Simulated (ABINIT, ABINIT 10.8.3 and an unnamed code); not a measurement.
# K2NaAlH6 (Fm-3m): Bethe-Salpeter spectra with ABINIT

Wanted: excitons and ε₂ of K2NaAlH6 (Fm-3m), with cost.

Program: ABINIT 10.8.3 and the unnamed code. Level of theory: LDA and many-body steps on it, plane waves. Results are calculated unless marked as measured.

## Step 1: Starting point

The structure is cubic, space group Fm-3m (No. 225). The conventional cell has a = 8.028 Å, b = 8.028 Å, c = 8.028 Å, α = 90.00°, β = 90.00°, γ = 90.00°. Nearest to K lie 12 H at 2.85 Å. Nearest to Na lie 6 H at 2.25 Å. Al has 6 H at 1.76 Å nearest. Nearest to H lie 1 Al at 1.76 Å and 1 Na at 2.25 Å and 4 H at 2.49 Å and 4 K at 2.85 Å. Farther neighbours are not listed.

The cell and positions are those that the Materials Project relaxed with its own functionals (PBE, PBE+U or r2SCAN), kept fixed.

## Step 2: Empty states on the mesh, 2×2×2 mesh, 89 bands

This step: ABINIT 10.8.3; DFT, LDA, plane waves, norm-conserving pseudopotentials.

The sums over transitions need many empty states on a uniform mesh; this step solves for them.

Contents of run.abi:

```
acell 3*1.0 Angstrom
rprim 
  0.000000000000 4.014033150000 4.014033150000
  4.014033150000 0.000000000000 4.014033150000
  4.014033150000 4.014033150000 0.000000000000
ntypat 4
znucl 19 11 13 1
natom 10
typat 1 1 2 3 4 4 4 4 4 4
xred 
  0.250000000000 0.250000000000 0.250000000000
  0.750000000000 0.750000000000 0.750000000000
  0.500000000000 0.500000000000 0.500000000000
  0.000000000000 0.000000000000 0.000000000000
  0.219525020000 0.780474980000 0.219525020000
  0.219525020000 0.780474980000 0.780474980000
  0.780474980000 0.219525020000 0.780474980000
  0.780474980000 0.219525020000 0.219525020000
  0.780474980000 0.780474980000 0.219525020000
  0.219525020000 0.219525020000 0.780474980000
pp_dirpath "pseudos"
pseudos "K.upf, Na.upf, Al.upf, H.upf"
ecut 38
ngkpt 2 2 2
nshiftk 1
shiftk 0 0 0
kptopt 1
chksymbreak 0
iscf -2
irdden 1
istwfk *1
nband 89
nbdbuf 8
tolwfr 1e-09
nstep 60
prtvol 0
indata_prefix "in"
outdata_prefix "out"
tmpdata_prefix "tmp"
```

On the command line:

```sh
$ OMP_NUM_THREADS=1 mpirun -n 4 abinit run.abi > log
```

Numbers of over 12 decimals in the logs are rounded to 6 here.

What it wrote:

```text
.Version 10.8.3 of ABINIT. v10.8.2 released Aug 2026.

 Symmetries : space group Fm -3 m (#225); Bravais cF (face-center cubic)
[... echo of the input left out ...]
== DATASET  1 ==================================================================
-   mpi_nproc: 4, omp_nthreads: 1 (-1 if OMP is not activated)
-    --> not optimal distribution: autoparal keyword recommended in input file <--

--- !DatasetInfo
iteration_state: {dtset: 1, }
dimensions: {natom: 10, nkpt: 3, mband: 89, nsppol: 1, nspinor: 1, nspden: 1, mpw: 9841, }
cutoff_energies: {ecut:  38.0, pawecutdg:  -1.0, }
[...]
1.05042    1.05042    1.10917    1.10917    1.10917    1.12654    1.12654    1.17025
   1.17025    1.22963    1.24406    1.24406    1.24406    1.29011    1.34048    1.34206
   1.35409
 prteigrs : prtvol=0 or 1, do not print more k-points.

== END DATASET(S) ==============================================================
================================================================================

 -outvars: echo values of variables after computation  --------
            nband          89
             nkpt           3
          spgroup         225
 [... the other variables as echoed above ...]

 Calculation completed.
```

Run time: 56 s. Hardware: 4 MPI ranks of Arm Neoverse N1, shared host; peak memory 0.39 GiB; 3.8 min of CPU time.

This step gave:

```yaml
gap: 2.023 eV
k_of_the_valence_top: 0.5, 0.5, 0
k_of_the_conduction_bottom: 0, 0, 0
least_direct_gap: 2.510 eV
k_points_computed: 3
lowest_point_of_the_top_converged_band_above_the_valence_top: 29.62 eV
```

On this mesh the gap is 2.023 eV.

The density comes from a self-consistent run that is not shown.

## Step 3: Screening, 2×2×2 mesh, 81 bands, screening to 98 eV

The RPA dielectric matrix is built and inverted for each q.

This step: RPA screening on LDA, plane waves, norm-conserving pseudopotentials.

run.abi: that of step 2 with these lines changed.

```diff
@@ -28,10 +28,11 @@
 chksymbreak 0
-iscf -2
-irdden 1
 istwfk *1
-nband 89
-nbdbuf 8
-tolwfr 1e-09
-nstep 60
-prtvol 0
+occopt 1
+irdwfk 1
+optdriver 3
+nband 81
+ecuteps 3.6
+inclvkb 2
+awtr 1
+symchi 1
 indata_prefix "in"
```

What it wrote:

```text
.Version 10.8.3 of ABINIT. v10.8.2 released Aug 2026.

 Symmetries : space group Fm -3 m (#225); Bravais cF (face-center cubic)
[... echo of the input left out ...]
== DATASET  1 ==================================================================
-   mpi_nproc: 4, omp_nthreads: 1 (-1 if OMP is not activated)

--- !DatasetInfo
iteration_state: {dtset: 1, }
dimensions: {natom: 10, nkpt: 3, mband: 81, nsppol: 1, nspinor: 1, nspden: 1, mpw: 9841, }
cutoff_energies: {ecut:  38.0, pawecutdg:  -1.0, }
[...]
--------------------------------------------------------------------------------
[... chi0 elements left out ...]
 For q-point:  0.000010 0.000020 0.000030
  dielectric constant =   3.7648
  dielectric constant without local fields =   4.3095

  Average fulfillment of the sum rule on Im[epsilon] for q-point    1 :     47.97  [%]
[... wings left out ...]
  q-point number  2        q = ( 0.500000, 0.000000, 0.000000) [r.l.u.]
--------------------------------------------------------------------------------
[... chi0 elements left out ...]
  Average fulfillment of the sum rule on Im[epsilon] for q-point    2 :     54.27  [%]

 [... 1 further q-points ...]
```

Run time: 25 s. Hardware: 4 MPI ranks; peak memory 1.2 GiB.

This step gave:

- ε∞ with local fields, on this mesh, along the program's q direction: 3.765
- the same without local fields: 4.309
- plasma frequency: 19.59 eV
- plane waves in the screening matrix: 283

Local fields lower ε∞ by 13 %. On a Γ-centred mesh this coarse the value itself is usually too large, while a short band sum pulls it down.

## Step 4: Self-energy, 2×2×2 mesh, 81 bands, screening to 98 eV

The self-energy is evaluated for the states that the input lists, and the levels follow from it, in one-shot runs by the linearised quasiparticle equation.

This step: G0W0 on LDA, plane waves, norm-conserving pseudopotentials.

run.abi: that of step 3 with these lines changed.

```diff
@@ -31,8 +31,17 @@
 irdwfk 1
-optdriver 3
+optdriver 4
 nband 81
+gwcalctyp 0
+ecutsigx 38
+symsigma 1
+nkptgw 2
+kptgw 
+  0.5000000000 0.5000000000 0.0000000000
+  0.0000000000 0.0000000000 0.0000000000
+bdgw 
+  17 21
+  17 22
 ecuteps 3.6
-inclvkb 2
-awtr 1
-symchi 1
+irdscr 1
+ppmodel 1
 indata_prefix "in"
```

What it wrote:

```text
.Version 10.8.3 of ABINIT. v10.8.2 released Aug 2026.

 Symmetries : space group Fm -3 m (#225); Bravais cF (face-center cubic)
[... echo of the input left out ...]
== DATASET  1 ==================================================================
-   mpi_nproc: 4, omp_nthreads: 1 (-1 if OMP is not activated)

--- !DatasetInfo
iteration_state: {dtset: 1, }
dimensions: {natom: 10, nkpt: 3, mband: 81, nsppol: 1, nspinor: 1, nspden: 1, mpw: 9841, }
cutoff_energies: {ecut:  38.0, pawecutdg:  -1.0, }
[...]
Band     E0 <VxcDFT>   SigX SigC(E0)      Z dSigC/dE  Sig(E)    E-E0       E
[...]
21   7.209  -8.631  -3.820  -3.102   0.831  -0.203  -7.211   1.420   8.629
       22   7.209  -8.631  -3.820  -3.102   0.831  -0.203  -7.211   1.420   8.629

== END DATASET(S) ==============================================================
================================================================================

 -outvars: echo values of variables after computation  --------
           etotal      0.0000000000E+00
            nband          81
             nkpt           3
          spgroup         225
 [... the other variables as echoed above ...]

 Calculation completed.
```

Wall time 14 s (4 MPI ranks); peak memory 1.1 GiB; 55 s of CPU time.

This step gave:

* G0W0 gap on the points computed: 4.139 eV
* starting gap on the mesh: 2.023 eV
* k of the valence top: 0.5, 0.5, 0
* k of the conduction bottom: 0, 0, 0
* least direct G0W0 gap on the computed points: 4.597 eV

The gap on the mesh goes from 2.02 eV to 4.14 eV, a correction of +2.12 eV.

The gap opens by 2.116 eV; the next steps shift the empty bands rigidly by 2.116 eV.

## Step 5: Excitons

Light makes an electron and a hole together. The Bethe-Salpeter equation adds their screened attraction and their exchange, in a window of bands around the gap.

This step: Bethe-Salpeter equation on LDA with a scissors shift, plane waves, norm-conserving pseudopotentials.

run.abi: that of step 4 with these lines changed.

```diff
@@ -31,17 +31,17 @@
 irdwfk 1
-optdriver 4
-nband 81
-gwcalctyp 0
-ecutsigx 38
-symsigma 1
-nkptgw 2
-kptgw 
-  0.5000000000 0.5000000000 0.0000000000
-  0.0000000000 0.0000000000 0.0000000000
-bdgw 
-  17 21
-  17 22
+optdriver 99
+bs_calctype 1
+mbpt_sciss 2.116 eV
+bs_loband 14
+nband 26
+bs_exchange_term 1
+bs_coulomb_term 11
+bs_coupling 0
+bs_algorithm 1
+bs_freq_mesh 0 11 0.1 eV
+zcut 0.15 eV
 ecuteps 3.6
+ecutwfn 19
+inclvkb 2
 irdscr 1
-ppmodel 1
 indata_prefix "in"
```

What it wrote:

```text
.Version 10.8.3 of ABINIT. v10.8.2 released Aug 2026.

 Symmetries : space group Fm -3 m (#225); Bravais cF (face-center cubic)
[... echo of the input left out ...]
== DATASET  1 ==================================================================
-   mpi_nproc: 4, omp_nthreads: 1 (-1 if OMP is not activated)

--- !DatasetInfo
iteration_state: {dtset: 1, }
dimensions: {natom: 10, nkpt: 3, mband: 26, nsppol: 1, nspinor: 1, nspden: 1, mpw: 3479, }
cutoff_energies: {ecut:  19.0, pawecutdg:  -1.0, }
electrons: {nelect:   3.60000000E+01, charge:   0.00000000E+00, occopt:   1.00000000E+00, tsmear:   1.00000000E-02, }

 Exciton: Calculation of dielectric properties by solving the Bethe-Salpeter equation
 in frequency domain and reciprocal space on a transitions basis set.
 Based on a program developed by L. Reining, V. Olevano, F. Sottile,
 S. Albrecht, and G. Onida. Incorporated in ABINIT by M. Giantomassi.

.Using double precision arithmetic ; gwpc =  8

[... cell and pseudopotentials left out ...]
--------------------------------------------------------------------------------

 ==== K-mesh for the wavefunctions ====
 Number of points in the irreducible wedge :     3
[... list of points left out ...]
 Together with 48 symmetry operations and time-reversal symmetry
 yields     8 points in the full Brillouin Zone.

 ==== Q-mesh for the screening function ====
 Number of points in the irreducible wedge :     3
[... list of points left out ...]
 Together with 48 symmetry operations and time-reversal symmetry
 yields     8 points in the full Brillouin Zone.

 vcoul_init : cutoff-mode = AUXILIARY_FUNCTION
 q-points for optical limit:   1
     1)      0.000010    0.000020    0.000030
 setmesh: FFT mesh size selected  =    30x   30x   30
          total number of points  =        27000

 ==== Fundamental parameters for the solution of the Bethe-Salpeter equation: ====
 Algorithm: Direct diagonalization.
 Dimension of the v, W matrices,  npweps  = 283
 Cutoff for the wavefunctions,    npwwfn  = 3479
 Number of k-points in the IBZ,   nkibz   = 3
 Highest empty band included,     nband   = 26
 === Spin UP ===
 Number of resonant transitions          320
 Lowest occupied state                   14
 Highest occupied state                  18
 Lowest unoccupied state                 19
 Highest unoccupied state                26
 Minimum frequency [eV]           Emin    =   0.00
 Maximum frequency [eV]           Emax    =  11.00
 Frequency step [eV]              dE      =   0.10
 Lorentzian broadening [eV]       eta     =   0.15
 RPA L0 with KS energies and KS wavefunctions
 Scissors operator energy [eV] =          2.12
 Local fields effects (v term) included
 Excitonic effects (W term) included
 Full W_GG' included
 W is read from an external SCR file
 Resonant-only calculation (Hermitian case)

 Calculating epsilon_Macro(q-->0,w), along the following directions:
 q = (  1.394021  0.000000  0.000000) [r.l.u.]
 q = (  0.000000  1.394021  0.000000) [r.l.u.]
 q = (  0.000000  0.000000  1.394021) [r.l.u.]
 q = (  0.000000  1.207258  1.207258) [r.l.u.]
 q = (  1.207258  0.000000  1.207258) [r.l.u.]
 q = (  1.207258  1.207258  0.000000) [r.l.u.]
 Number of electrons calculated from density =   35.9672; Expected =   36.0000
 average of density, n =  0.041204
 r_s =    1.7961
 omega_plasma =   19.5805 [eV]

. Writing resonant excitonic Hamiltonian on file out_BSR; file size=   0.00 [Gb].
 Direct diagonalization of the resonant excitonic Hamiltonian, Matrix size= 320
. Using LAPACK sequential version.
 Excitonic eigenvalues in eV up to n=   32
   3.70417   3.70631   4.37442   4.37541   4.43642   5.20194   5.20663   5.24550
   5.28367   5.28468   5.34011   5.34086   5.34735   5.71947   5.73670   5.73743
   5.86706   5.87966   5.88048   5.91616   5.91788   5.91857   6.02701   6.02802
   6.41565   6.41575   6.42046   6.55225   6.55638   6.55718   6.56720   6.57046

 First excitonic eigenvalue=    3.70 [eV]
 Last  excitonic eigenvalue=   12.05 [eV]

 GW  direct gap       4.63  0.00 [eV]
 EXC direct gap       3.70  0.00 [eV]
 EXC binding energy   0.92  0.00 [eV]

 Excitonic eigenvalues up to the GW energy gap [eV]
  1 (  3.70  0.00)
  2 (  3.71  0.00)
  3 (  4.37  0.00)
  4 (  4.38  0.00)
  5 (  4.44  0.00)

 Macroscopic dielectric function:
 omega [eV] <KS_RPA_nlf>  <GW_RPA_nlf>  <BSE>
   0.0000   3.7667   0.0000   3.0077   0.0000   3.4338   0.0000
   0.1000   3.7676   0.0028   3.0081   0.0010   3.4344   0.0018
   0.2000   3.7704   0.0056   3.0091   0.0020   3.4362   0.0037
   0.3000   3.7750   0.0084   3.0108   0.0031   3.4393   0.0056
   0.4000   3.7816   0.0113   3.0132   0.0041   3.4436   0.0074
   0.5000   3.7900   0.0142   3.0162   0.0051   3.4492   0.0094
   0.6000   3.8004   0.0172   3.0200   0.0062   3.4561   0.0113
   0.7000   3.8128   0.0202   3.0245   0.0073   3.4642   0.0133
   0.8000   3.8273   0.0234   3.0297   0.0083   3.4737   0.0153
   0.9000   3.8439   0.0266   3.0356   0.0094   3.4846   0.0174

 Writing KS-RPA macroscopic dielectric function without local fields to file: out_RPA_NLF_MDF
 Writing GW-RPA macroscopic dielectric function without local fields to file: out_GW_NLF_MDF
 Writing EXC Macroscopic dielectric function to file: out_EXC_MDF

== END DATASET(S) ==============================================================
================================================================================

 -outvars: echo values of variables after computation  --------
           etotal      0.0000000000E+00
            nband          26
             nkpt           3
          spgroup         225
 [... the other variables as echoed above ...]

 Calculation completed.
```

Wall time 20 s (4 MPI ranks); peak memory 0.5 GiB; 81 s of CPU time.

Numbers from this step:

```
direct gap of the transition levels                            : 4.626 eV
transitions in the window                                      : 320
first strong exciton (over a fiftieth of the strongest listed) : 5.719 eV
lowest state                                                   : 3.704 eV
binding of the lowest state below the direct gap               : 0.9222 eV
Coulomb term of one mesh cell                                  : 1.074 eV
```

The binding is 0.86 times the screened Coulomb term of one mesh cell (1.07 eV), so it is not shown settled.

The lowest state lies at 3.704 eV, 0.922 eV under the direct gap.

Lines within 3 meV are set at the lowest of them, and the highest group, which the list may cut short, is left out. Exciton lines, with heights relative to the strongest:

```csv
position (eV),lines merged,"oscillator strength, relative"
3.704,2,0.0
4.374,2,0.0
4.436,1,0.0
5.202,1,0.1
5.207,1,0.1
5.245,1,0.1
5.284,2,0.1
5.340,2,0.0
5.347,1,0.0
5.720,1,100
```

Mean over the three Cartesian directions of q; broadening 0.15 eV; transition window only. Limits: finite bands, cutoff and mesh; coarse k mesh; exciton not shown settled in the k mesh. ε₂ against photon energy; read off at these points:

```csv
photon energy (eV),BSE,no electron-hole interaction,"Kohn-Sham, no shift"
0.00,0,0,0
0.30,0.00553,0.0031,0.0084
0.60,0.0113,0.0062,0.0172
0.90,0.0174,0.0094,0.0266
1.20,0.024,0.0129,0.0373
1.50,0.0314,0.0166,0.0497
1.80,0.0399,0.0207,0.0648
2.10,0.0500,0.0253,0.0839
2.40,0.0623,0.0305,0.109
2.70,0.0777,0.0366,0.144
2.90,0.0904,0.0412,0.176
3.20,0.115,0.0493,0.245
3.50,0.148,0.0593,0.362
3.80,0.197,0.0717,0.596
4.10,0.270,0.0878,1.20
4.40,0.397,0.109,3.86
4.70,0.629,0.139,14.0
5.00,1.18,0.182,4.56
5.30,2.99,0.248,11.5
5.60,14.8,0.361,13.1
5.70,24.8,0.418,12.1
5.90,11.9,0.585,4.68
6.20,4.10,1.15,4.15
6.50,9.84,3.56,2.63
6.60,11.6,6.27,2.43
6.80,8.73,14.5,4.47
7.10,3.20,4.61,1.62
7.40,1.89,10.9,0.963
7.70,1.76,12.8,1.45
8.00,2.32,5.02,5.53
8.20,2.00,3.25,2.59
8.50,0.761,3.99,1.90
8.80,0.831,2.92,1.89
9.10,3.10,2.71,1.03
9.20,3.60,1.72,0.725
9.40,1.95,1.12,0.498
9.70,1.07,1.06,0.463
10.00,0.882,3.64,0.214
10.30,1.51,2.81,0.221
10.60,0.629,1.91,0.665
10.90,0.614,1.79,0.521
```

## Step 6: Triplet (no exchange term)

run.abi: that of step 5 with these lines changed.

```diff
@@ -35,4 +35,4 @@
 bs_loband 14
-nband 26
-bs_exchange_term 1
+nband 20
+bs_exchange_term 0
 bs_coulomb_term 11
@@ -40,3 +40,3 @@
 bs_algorithm 1
-bs_freq_mesh 0 11 0.1 eV
+bs_freq_mesh 0 9 0.05 eV
 zcut 0.15 eV
```

What it wrote:

```text
.Version 10.8.3 of ABINIT. v10.8.2 released Aug 2026.

 Symmetries : space group Fm -3 m (#225); Bravais cF (face-center cubic)
[... echo of the input left out ...]
== DATASET  1 ==================================================================
-   mpi_nproc: 4, omp_nthreads: 1 (-1 if OMP is not activated)

--- !DatasetInfo
iteration_state: {dtset: 1, }
dimensions: {natom: 10, nkpt: 3, mband: 20, nsppol: 1, nspinor: 1, nspden: 1, mpw: 3479, }
cutoff_energies: {ecut:  19.0, pawecutdg:  -1.0, }
electrons: {nelect:   3.60000000E+01, charge:   0.00000000E+00, occopt:   1.00000000E+00, tsmear:   1.00000000E-02, }

 Exciton: Calculation of dielectric properties by solving the Bethe-Salpeter equation
 in frequency domain and reciprocal space on a transitions basis set.
 Based on a program developed by L. Reining, V. Olevano, F. Sottile,
 S. Albrecht, and G. Onida. Incorporated in ABINIT by M. Giantomassi.

.Using double precision arithmetic ; gwpc =  8

[... cell and pseudopotentials left out ...]
--------------------------------------------------------------------------------

 ==== K-mesh for the wavefunctions ====
 Number of points in the irreducible wedge :     3
[... list of points left out ...]
 Together with 48 symmetry operations and time-reversal symmetry
 yields     8 points in the full Brillouin Zone.

 ==== Q-mesh for the screening function ====
 Number of points in the irreducible wedge :     3
[... list of points left out ...]
 Together with 48 symmetry operations and time-reversal symmetry
 yields     8 points in the full Brillouin Zone.

 vcoul_init : cutoff-mode = AUXILIARY_FUNCTION
 q-points for optical limit:   1
     1)      0.000010    0.000020    0.000030
 setmesh: FFT mesh size selected  =    30x   30x   30
[...]
Number of electrons calculated from density =   35.9672; Expected =   36.0000
 average of density, n =  0.041204
 r_s =    1.7961
 omega_plasma =   19.5805 [eV]

. Writing resonant excitonic Hamiltonian on file out_BSR; file size=   0.00 [Gb].
 Direct diagonalization of the resonant excitonic Hamiltonian, Matrix size= 80
. Using LAPACK sequential version.
 Excitonic eigenvalues in eV up to n=   32
   3.63966   3.64150   4.36120   4.37260   4.40789   5.13859   5.14134   5.25384
   5.26112   5.26686   5.28083   5.28767   5.29200   5.53416   5.56194   5.58665
   5.84751   5.85488   5.86590   5.90373   5.90762   5.91075   6.02767   6.02878
   6.36847   6.38273   6.38829   6.50428   6.52767   6.53777   6.68558   6.70021

 First excitonic eigenvalue=    3.64 [eV]
 Last  excitonic eigenvalue=    9.81 [eV]

 GW  direct gap       4.63  0.00 [eV]
 EXC direct gap       3.64  0.00 [eV]
 EXC binding energy   0.99  0.00 [eV]

 Excitonic eigenvalues up to the GW energy gap [eV]
  1 (  3.64  0.00)
  2 (  3.64  0.00)
  3 (  4.36  0.00)
  4 (  4.37  0.00)
  5 (  4.41  0.00)

 Macroscopic dielectric function:
 omega [eV] <KS_RPA_nlf>  <GW_RPA_nlf>  <BSE>
   0.0000   2.7774   0.0000   2.2578   0.0000   2.5478   0.0000
   0.0500   2.7776   0.0010   2.2578   0.0004   2.5479   0.0007
   0.1000   2.7781   0.0021   2.2580   0.0007   2.5482   0.0014
[...]
0.4000   2.7885   0.0084   2.2616   0.0029   2.5550   0.0055
   0.4500   2.7914   0.0095   2.2626   0.0033   2.5570   0.0062

 Writing KS-RPA macroscopic dielectric function without local fields to file: out_RPA_NLF_MDF
 Writing GW-RPA macroscopic dielectric function without local fields to file: out_GW_NLF_MDF
 Writing EXC Macroscopic dielectric function to file: out_EXC_MDF

== END DATASET(S) ==============================================================
================================================================================

 -outvars: echo values of variables after computation  --------
           etotal      0.0000000000E+00
            nband          20
             nkpt           3
          spgroup         225
 [... the other variables as echoed above ...]

 Calculation completed.
```

The job ended after 7.6 s (4 MPI ranks; peak memory 0.5 GiB; 30 s of CPU time).

The lowest triplet lies at 3.640 eV; without spin-orbit coupling triplets are dark, so no spectrum is read.

(Continued in part 2 of 3.)

[Paths, hosts, dates, memory and timing lines, banners, echoed tables and standing remarks are left out of the program output.]

[Logs are printed without paths, hosts, clocks, repeated set-up lines and the standing remarks that a program may print on its own settings, such as how far it seeks lower states.]

[Runs of the session that timed out or met a known fault of the program may be left out.]

[Hosts, paths, dates, database ids (printed as entryN), source tags and the programs' standing remarks are cut or masked in the printed files.]

[G0W0 gaps are taken among the corrected bands and points alone; a level outside them can change the order at an edge.]

[Where the unnamed code stands beside ABINIT at settings called matched, ABINIT's density can come from a denser mesh and the files from another edition; pairs whose starting gaps differed by over 0.03 eV were left out, so agreement reads better than it is.]
